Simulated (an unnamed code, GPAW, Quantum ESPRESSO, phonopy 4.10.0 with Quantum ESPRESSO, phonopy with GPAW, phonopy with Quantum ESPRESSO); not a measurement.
# RbBr (Fm-3m): bases and programs for finite displacements

How far do programs and bases agree on the phonons of RbBr (Fm-3m)?

Main program and level: Quantum ESPRESSO 7.5; DFT PBE, scalar-relativistic, plane waves, JTH PAW pseudopotentials (first level).

The database entry behind the starting cell differs from later determinations by our own check (about 0.5 % short), so it need not match the best structure at ambient conditions.

**1. Set-up**

The structure is cubic, space group Fm-3m (No. 225). The conventional cell has a = 6.854 Å, b = 6.854 Å, c = 6.854 Å, α = 90.00°, β = 90.00°, γ = 90.00°. Nearest to Rb lie 6 Br at 3.43 Å. Nearest to Br lie 6 Rb at 3.43 Å. Farther neighbours and most contacts between anions are not listed.

**2. A probe with smearing**

A cheap run with smearing and empty bands tells whether the crystal has a gap, which sets the smearing width and the k meshes later on.

This step: DFT PBE, scalar-relativistic, plane waves, PAW; PAW set soft_1 (unnamed code).

input.yaml

```yaml
crystal:
  lattice:
    - [-3.427, 0.0, 3.427]
    - [0.0, 3.427, 3.427]
    - [-3.427, 3.427, 0.0]
  atoms:
    - { symbol: Rb, position: [0.0, 0.0, 0.0] }
    - { symbol: Br, position: [0.5, 0.5, 0.5] }
kpoints:
  mp_grid: { grid: [4, 4, 4] }
hamiltonian:
  xc: pbe
  pseudopotentials: { kind: paw, paw: { folder: soft_1 } }
scf:
  occupations: { method: gaussian, width: 0.1 }
output:
  forces: true
  stress: true
  eigenvalues: true
```

Run with:

```sh
$ dft run input.yaml --threads 4 --pin off --max-ram 9216MiB --backend cpu --events-out ev --progress --plain --runs-dir out
```

Numbers of over 12 decimals in the logs are rounded to 6 here.

The log of the run:

```text
Engine: dft, x86_64-unknown-linux-gnu
Pseudopotentials: kind: paw
Pseudopotential: Rb, paw, valence charge 9, recommended cutoff 420 eV (normal), soft_1/Rb.paw
Pseudopotential: Br, paw, valence charge 7, recommended cutoff 420 eV (normal), soft_1/Br.paw
Functional definition: PBE
  parameter kappa = 0.804
  parameter beta = 0.066725
  exchange = pbe_x(kappa = kappa, mu = beta*pi^2/3)
  correlation = pbe_c(beta = beta)
Crystal: 2 atoms, lattice volume = 80.496 Å³
Basis set: ecut = 420 eV, 1591 PW (Γ), exchange–correlation on 72×72×72 points (8 copies of the dense FFT grid, shifted against one another)
Bands: 12, of which v1, the nominal top of the filled ones, is band 8 counted from 1 (7 counted from 0)
Symmetry: 48 space group operations
Space group: Fm-3m (ITA 225), of the structure as read, at distance tolerance 4.3e-5 Å
k-points: 8 of 64
Non-local potential: Rb, projectors of the file, l = 0: 3, l = 1: 2, l = 2: 2
[...]
E_aug_tail   = -0.000018  (compensation charges beyond the density's cutoff)
  E_ewald      = -770.339449
  E_smearing   = -0.000000  (= −TS)
  E_closure    = 0.000000  (closes the sum)
  Σ components = -6054.084342   (vs F -6054.084342, Δ=0.00e0)
--- Forces (eV/Å), atoms counted from 1 ---
  atom   1  Rb     0.00000000    -0.00000000    -0.00000000
  atom   2  Br    -0.00000000    -0.00000000     0.00000000
  max |Σ_I F_I| component: 2.22e-30 eV/Å
--- Stress (GPa, compression-positive) ---
        1.004093      -0.000000      -0.000000
       -0.000000       1.004093       0.000000
       -0.000000      -0.000000       1.004093
  P = ⅓ Tr σ = 1.0041 GPa (10.041 kbar)
--- Band table (eV; the first three rows and the last of 8) ---
  k-point 0: bands = [... 4 lower, -7.2439, 1.2462, 1.2462, 1.2462, 5.6105, 8.5286, 8.5286, 8.5286]
  k-point 1: bands = [... 4 lower, -7.2198, 0.6863, 1.0615, 1.0615, 6.8793, 8.3957, 9.2494, 9.2494]
  k-point 2: bands = [... 4 lower, -7.1960, 0.2589, 0.8921, 0.8921, 8.0609, 8.9660, 10.7362, 10.7362]
  k-point 7: bands = [... 4 lower, -7.2253, 0.7544, 0.8994, 0.8994, 8.3290, 8.3290, 9.5121, 9.8656]
[key lines of the parts left out:]
SCF converged after 7 iterations
Free energy (F): -6054.084342 eV
Fermi energy:    3.429607 eV
```

Wall time 1.1 s (4 threads of Intel Xeon at 2.50GHz (Skylake/Cascade Lake), shared host); peak memory 0.33 GiB.

Worked out from the results:

- pressure: 1.004 GPa
- gap on the k-mesh: 4.364 eV
- volume per atom: 40.25 Å³

A gap of 4.4 eV opens on this mesh, so the crystal is taken as an insulator; the start stands at 1.0 GPa.

**3. The level's own cell, Quantum ESPRESSO PBE**

A level has its own equilibrium cell, which is sought here; levels that aren't relaxed below take the first one's cell. Plane waves with JTH PAW potentials: the basis doesn't move with the atoms and converges with the cutoff.

This step: DFT PBE, scalar-relativistic, plane waves, JTH PAW pseudopotentials (Quantum ESPRESSO 7.5).

relax.py

```python
import os
import numpy as np
from ase.io import read, write
from ase.calculators.espresso import Espresso, EspressoProfile
from ase.constraints import FixSymmetry
from ase.optimize import BFGS
from ase.filters import FrechetCellFilter

def calculator(label):
    return Espresso(profile=EspressoProfile(command='mpirun -n 4 pw.x -nk 4', pseudo_dir=os.path.abspath('pseudo')), directory=label,
                    pseudopotentials={'Rb': 'Rb.upf', 'Br': 'Br.upf'}, kpts=(6, 6, 6),
                    input_data=dict(ecutwfc=54.0, ecutrho=270.0, occupations='smearing', smearing='gaussian', degauss=0.002, conv_thr=1e-10,
                                    mixing_beta=0.7, electron_maxstep=200, tprnfor=True, tstress=True))

atoms = read('POSCAR')
atoms.set_constraint(FixSymmetry(atoms, symprec=1e-3))
atoms.calc = calculator('relax')
opt = BFGS(FrechetCellFilter(atoms), trajectory='relax.traj')
if not opt.run(fmax=0.002, steps=80):
    raise RuntimeError('relaxation not converged')
print('cell', atoms.cell.cellpar().round(4), 'volume per atom', round(atoms.get_volume() / len(atoms), 4))
```

POSCAR

```
Rb Br
 1.0000000000000000
    -3.4270000000000000    0.0000000000000000    3.4270000000000000
     0.0000000000000000    3.4270000000000000    3.4270000000000000
    -3.4270000000000000    3.4270000000000000    0.0000000000000000
 Rb  Br 
   1   1
Direct
 -0.0000000000000000  0.0000000000000000 -0.0000000000000000
  0.5000000000000000  0.5000000000000000  0.5000000000000000
```

Run with:

```sh
$ python relax.py
```

The log of the run:

```text
[clock times left out]
Step          Energy          fmax
BFGS:    0    -6048.425105        0.290309
BFGS:    1    -6048.428524        0.265311
BFGS:    2    -6048.446378        0.030666
BFGS:    3    -6048.446321        0.002845
BFGS:    4    -6048.446382        0.000802
cell [ 4.9804  4.9804  4.9804 60.     60.     60.    ] volume per atom 43.6765
```

Relaxation path:

| step | energy less that of the first step (eV) | volume (Å³) |
| --- | --- | --- |
| 1 | 0.0000 | 80.50 |
| 2 | -0.0034 | 81.00 |
| 3 | -0.0213 | 86.53 |
| 4 | -0.0212 | 87.28 |
| 5 | -0.0213 | 87.35 |

| conventional cell, symmetrised | before | after | change |
| --- | --- | --- | --- |
| a (Å) | 6.854 | 7.043 | +2.8 % |
| b (Å) | 6.854 | 7.043 | +2.8 % |
| c (Å) | 6.854 | 7.043 | +2.8 % |
| volume (Å³/atom) | 40.25 | 43.68 | +8.5 % |

The relaxed structure:

```
Rb Br
1.0
    -3.52168    0.00000    3.52168
     0.00000    3.52168    3.52168
    -3.52168    3.52168    0.00000
Rb Br
1 1
Cartesian
  0.0000 0.0000 0.0000
  -3.5217 3.5217 3.5217
```

Numbers from this step:

```yaml
volume_per_atom: 43.68 Å³
```

The cutoff is raised for this step, since the stress converges more slowly than the forces and a low one would shrink the cell.

**4. Displaced cells, Quantum ESPRESSO PBE (own cell)**

Moving one atom of a 2×2×2 supercell by 0.03 Å and reading all forces gives a row of force constants; symmetry keeps the number of cells small.

forces.py

```python
import os
import numpy as np
from ase.io import read, write
from ase.calculators.espresso import Espresso, EspressoProfile
from glob import glob

def calculator(label):
    return Espresso(profile=EspressoProfile(command='mpirun -n 4 pw.x -nk 4', pseudo_dir=os.path.abspath('pseudo')), directory=label,
                    pseudopotentials={'Rb': 'Rb.upf', 'Br': 'Br.upf'}, kpts=(3, 3, 3),
                    input_data=dict(ecutwfc=40.0, ecutrho=200.0, occupations='smearing', smearing='gaussian', degauss=0.002, conv_thr=1e-10,
                                    mixing_beta=0.7, electron_maxstep=200, tprnfor=True, tstress=False))

forces = []
for name in sorted(glob('POSCAR-*')):
    atoms = read(name, format='vasp')
    atoms.calc = calculator(name.replace('POSCAR', 'disp'))
    forces.append(atoms.get_forces())
    print(name, 'energy', round(atoms.get_potential_energy(), 6), 'eV  largest force', round(float(abs(forces[-1]).max()), 5), 'eV/A', flush=True)
np.save('forces.npy', np.array(forces))
```

POSCAR

```
Rb Br
 1.0000000000000000
    -3.5216757999999997    0.0000000000000000    3.5216757999999992
     0.0000000000000000    3.5216758000000024    3.5216758000000001
    -3.5216757999999997    3.5216758000000015    0.0000000000000000
 Rb  Br 
   1   1
Direct
 -0.0000000000000000  0.0000000000000000 -0.0000000000000000
  0.5000000000000001  0.5000000000000001  0.4999999999999999
```

displace.py

```python
import phonopy
from phonopy.interface.calculator import read_crystal_structure, write_supercells_with_displacements

cell, info = read_crystal_structure('POSCAR', interface_mode='vasp')
ph = phonopy.Phonopy(cell, supercell_matrix=[2, 2, 2], primitive_matrix='P')
ph.generate_displacements(distance=0.03)
write_supercells_with_displacements('vasp', ph.supercell, ph.supercells_with_displacements)
ph.save('phonopy_disp.yaml')
print(len(ph.supercells_with_displacements), 'displaced supercells of', len(ph.supercell), 'atoms')
```

Run with:

```sh
$ python displace.py
$ python forces.py
```

The log of the run:

```text
POSCAR-001 energy -48387.591924 eV  largest force 0.02781 eV/A
POSCAR-002 energy -48387.591919 eV  largest force 0.02803 eV/A
```

The largest force component is 0.028 eV/Å. The forces are taken at 40 Ry, well under the cutoff of the relaxation, so they carry a larger basis error.

**5. Force constants by phonopy, Quantum ESPRESSO PBE (own cell)**

Forces over shifts give the constants, symmetry fills in the rest, and the drift of the forces is removed so that the acoustic modes vanish at Γ. Only wavevectors that fit the supercell are exact.

phonons.py

```python
import numpy as np
import phonopy

ph = phonopy.load('phonopy_disp.yaml', produce_fc=False, is_nac=False)
f = np.load('forces.npy')
ph.forces = f - f.mean(axis=1, keepdims=True)
ph.produce_force_constants()
ph.symmetrize_force_constants()
ph.run_mesh([2, 2, 2], is_gamma_center=True)
for q, w, x in zip(ph.mesh.qpoints, ph.mesh.weights, ph.mesh.frequencies):
    print('q', np.round(q, 4), 'weight', w, 'THz', np.round(x, 3))
ph.run_mesh([15, 15, 15], is_gamma_center=True)
ph.run_thermal_properties(temperatures=[100, 300], cutoff_frequency=0.05)
for t, F, S, C in zip(*ph.thermal_properties.thermal_properties):
    print(f'T {t:.0f} K  F {F:.3f} kJ/mol  S {S:.3f} J/K/mol  Cv {C:.3f} J/K/mol')
```

Run with:

```sh
$ python phonons.py
```

The log of the run:

```text
q [0. 0. 0.] weight 1 THz [-0.    -0.     0.     2.233  2.233  2.233]
q [-0.5  0.   0. ] weight 4 THz [1.69  1.69  1.816 1.816 2.518 2.609]
q [-0.5 -0.5  0. ] weight 3 THz [1.194 1.194 1.857 2.336 2.336 2.488]
T 100 K  F -0.422 kJ/mol  S 57.762 J/K/mol  Cv 46.340 J/K/mol
T 300 K  F -18.197 kJ/mol  S 110.951 J/K/mol  Cv 49.467 J/K/mol
```

Worked out from the results:

```yaml
share_of_modes_beyond_3i_cm_minus1_on_the_dense_interpolated_mesh: 0
mean_frequency: 63.9 cm⁻¹
debye_temperature_second_moment: 122 K
logarithmic_mean_frequency: 61.5 cm⁻¹
lowest_frequency_on_the_path: 0 cm⁻¹
highest_optical_zone_centre_mode_no_lo_to_term: 74.5 cm⁻¹
lowest_optical_zone_centre_mode: 74.5 cm⁻¹
lowest_mode_on_the_q_mesh_acoustic_ones_at_the_zone_centre_apart: 39.82 cm⁻¹
zero_point_energy_per_atom: 11.88 meV
heat_capacity_at_300_k: 24.74 J/(mol atoms K)
vibrational_entropy_at_300_k: 55.49 J/(mol atoms K)
```

No LO-TO term; unit eigenvectors of the mass-weighted matrix. The modes at Γ (shares of kinetic energy by element, %):

| mode | frequency (cm⁻¹) | symmetry | Rb % | Br % |
| --- | --- | --- | --- | --- |
| 1 | 0.0 | T1u | 52 | 48 |
| 2 | 0.0 | T1u | 52 | 48 |
| 3 | 0.0 | T1u | 52 | 48 |
| 4 | 74.5 | T1u | 48 | 52 |
| 5 | 74.5 | T1u | 48 | 52 |
| 6 | 74.5 | T1u | 48 | 52 |

Displacements in mode 5 (74.5 cm⁻¹), the largest set to 1:
```
Rb1  0.00  0.00 -0.93
Br2  0.00  0.00  1.00
```

Frequencies (cm⁻¹) at each irreducible wavevector; negative means imaginary. Frequencies by wavevector:

| q (fractions) | star | mode 1 | mode 2 | mode 3 | mode 4 | mode 5 | mode 6 |
| --- | --- | --- | --- | --- | --- | --- | --- |
| 0 0 0 | 1 | 0 | 0 | 0 | 74.5 | 74.5 | 74.5 |
| -0.5 0 0 | 4 | 56.36 | 56.36 | 60.58 | 60.58 | 84 | 87.02 |
| -0.5 -0.5 0 | 3 | 39.82 | 39.82 | 61.93 | 77.9 | 77.9 | 82.99 |

Phonopy, no LO-TO term. Phonon branches along the path, in cm⁻¹:

| point | branch 1 | branch 2 | branch 3 | branch 4 | branch 5 | branch 6 |
| --- | --- | --- | --- | --- | --- | --- |
| Γ | 0 | 0 | 0 | 74 | 74 | 74 |
| halfway | 32 | 32 | 61 | 71 | 78 | 78 |
| X | 40 | 40 | 62 | 78 | 78 | 83 |
| halfway | 42 | 46 | 61 | 76 | 79 | 83 |
| U | 46 | 58 | 59 | 72 | 80 | 83 |
| jump to K | 46 | 58 | 59 | 72 | 80 | 83 |
| halfway | 39 | 41 | 63 | 65 | 80 | 80 |
| Γ | 0 | 0 | 0 | 74 | 74 | 74 |
| halfway | 33 | 33 | 55 | 71 | 71 | 84 |
| L | 56 | 56 | 61 | 61 | 84 | 87 |
| halfway | 53 | 54 | 66 | 66 | 82 | 83 |
| W | 55 | 55 | 62 | 66 | 82 | 82 |
| halfway | 45 | 49 | 60 | 74 | 80 | 83 |
| X | 40 | 40 | 62 | 78 | 78 | 83 |

The phonon branches as a text plot (rows in cm⁻¹):

```
     86 |                                    ********
     83 |           ***********            **    ****************
     79 |     *************** ******     **     *           *****
     75 |*****         **    **    *******     *              **
     72 |    *** *       *  *     ***     ****              **
     68 |       **        **   * *            **       **  *
     64 |         **      ***  **            *  *   *******
     61 |      *    ******   **                  ***      ** ****
     57 |                ***                *    ****      **
     53 |     *             ***  *                  ********
     50 |               * ** **                 *           **
     46 |              * *     *  *        *   *             **
     42 |    *        ***      **             *               **
     39 |        ******         *         *  *                  *
     35 |   *   *                * *        *
     31 |      *                         *
     28 |     *                   *        *
     24 |  * *                      *     *
     20 |   *                      *    *
     17 |                                *
     13 | **                        *** *
      9 |
      6 | *                          **
      2 |*                             *
         Γ           X  U|K            Γ         L        W     X
```

The phonon density of states has structure finer than the step of the table below, so its rows give means over 5 cm⁻¹, whole bins alone (the curve runs from -10 to 101 cm⁻¹). Peaks (cm⁻¹: height): Br 61.8: 0.0792, 80.6: 0.122; Rb 54.1: 0.0768, 81.3: 0.0990.

Phonopy on the run's constants, 15x15x15 mesh, Gaussian sigma 2.0 cm-1. Table of phonon density of states by wavenumber; means over each step; values in 1/cm⁻¹/cell:

| wavenumber (cm⁻¹) | Br | Rb |
| --- | --- | --- |
| -5 | 9.8e-6 | 1.0e-5 |
| 0 | 6.8e-5 | 7.3e-5 |
| 5 | 1.2e-4 | 1.3e-4 |
| 10 | 7.0e-4 | 7.5e-4 |
| 15 | 0.00173 | 0.00187 |
| 20 | 0.00274 | 0.00299 |
| 25 | 0.00504 | 0.00556 |
| 30 | 0.00859 | 0.00968 |
| 35 | 0.0138 | 0.0162 |
| 40 | 0.0267 | 0.0331 |
| 45 | 0.0346 | 0.0468 |
| 50 | 0.0369 | 0.0618 |
| 55 | 0.0328 | 0.0686 |
| 60 | 0.0639 | 0.0463 |
| 65 | 0.0652 | 0.0470 |
| 70 | 0.0618 | 0.0445 |
| 75 | 0.0771 | 0.0628 |
| 80 | 0.113 | 0.0919 |
| 85 | 0.0521 | 0.0534 |
| 90 | 0.00366 | 0.00623 |
| 95 | 2.3e-5 | 3.9e-5 |

Harmonic thermodynamic functions per atom, summed by phonopy over a mesh off the zone centre; melting is ignored. Thermodynamic functions:

| T (K) | F_vib (meV/atom) | S (J/mol-atom/K) | C_V (J/mol-atom/K) |
| --- | --- | --- | --- |
| 0 | 11.88 | 0 | 0 |
| 50 | 9.25 | 14.07 | 18.82 |
| 100 | -2.2 | 28.9 | 23.17 |
| 200 | -41.67 | 45.51 | 24.48 |
| 300 | -94.35 | 55.49 | 24.74 |
| 400 | -155.7 | 62.62 | 24.83 |
| 500 | -223.6 | 68.17 | 24.87 |
| 600 | -296.7 | 72.71 | 24.89 |
| 700 | -374.1 | 76.54 | 24.91 |
| 800 | -455.2 | 79.87 | 24.91 |
| 900 | -539.5 | 82.81 | 24.92 |
| 1000 | -626.7 | 85.43 | 24.93 |

The lowest mode on the 2×2×2 mesh, acoustic ones at Γ apart, lies at 40 cm⁻¹.

**6. Forces on displaced supercells, GPAW PBE szp(dzp)**

Atomic orbitals (szp(dzp)) on a grid make a smaller and less complete basis than plane waves.

This step: DFT PBE, scalar-relativistic, numerical atomic orbitals (szp(dzp)), GPAW PAW setups (GPAW 26.7.0).

forces.py

```python
import os
import numpy as np
from ase.io import read, write
from gpaw import GPAW, FermiDirac
from glob import glob
from ase.parallel import parprint, world

def calculator(label):
    return GPAW(mode='lcao', basis='szp(dzp)', h=0.14, xc='PBE', kpts={'size': (3, 3, 3), 'gamma': True},
                occupations=FermiDirac(0.01), convergence={'density': 1e-7}, maxiter=200, txt=label + '.txt')

forces = []
for name in sorted(glob('POSCAR-*')):
    atoms = read(name, format='vasp')
    atoms.calc = calculator(name.replace('POSCAR', 'disp'))
    forces.append(atoms.get_forces())
    parprint(name, 'energy', round(atoms.get_potential_energy(), 6), 'eV  largest force', round(float(abs(forces[-1]).max()), 5), 'eV/A', flush=True)
if world.rank == 0:
    np.save('forces.npy', np.array(forces))
```

POSCAR is that of step 4.

displace.py is that of step 4.

Run with:

```sh
$ python displace.py
$ mpirun -n 4 gpaw python forces.py
```

The log of the run:

```text
POSCAR-001 energy -43.985898 eV  largest force 0.03274 eV/A
POSCAR-002 energy -43.985829 eV  largest force 0.03341 eV/A
```

Numbers from this step:

| Item | Value |
| --- | --- |
| net force left over, by displaced cell | 9.00e-5, 9.90e-4 eV/Å |

The largest force component is 0.033 eV/Å.

(Continued in part 2 of 2.)

[Host names and launcher messages were left out of these logs when they were recorded.]

[Logs are printed without paths, hosts, clocks, repeated set-up lines and the standing remarks that a program may print on its own settings, such as how far it seeks lower states.]

[Hosts, paths, dates, database ids (printed as entryN), source tags and the programs' standing remarks are cut or masked in the printed files.]
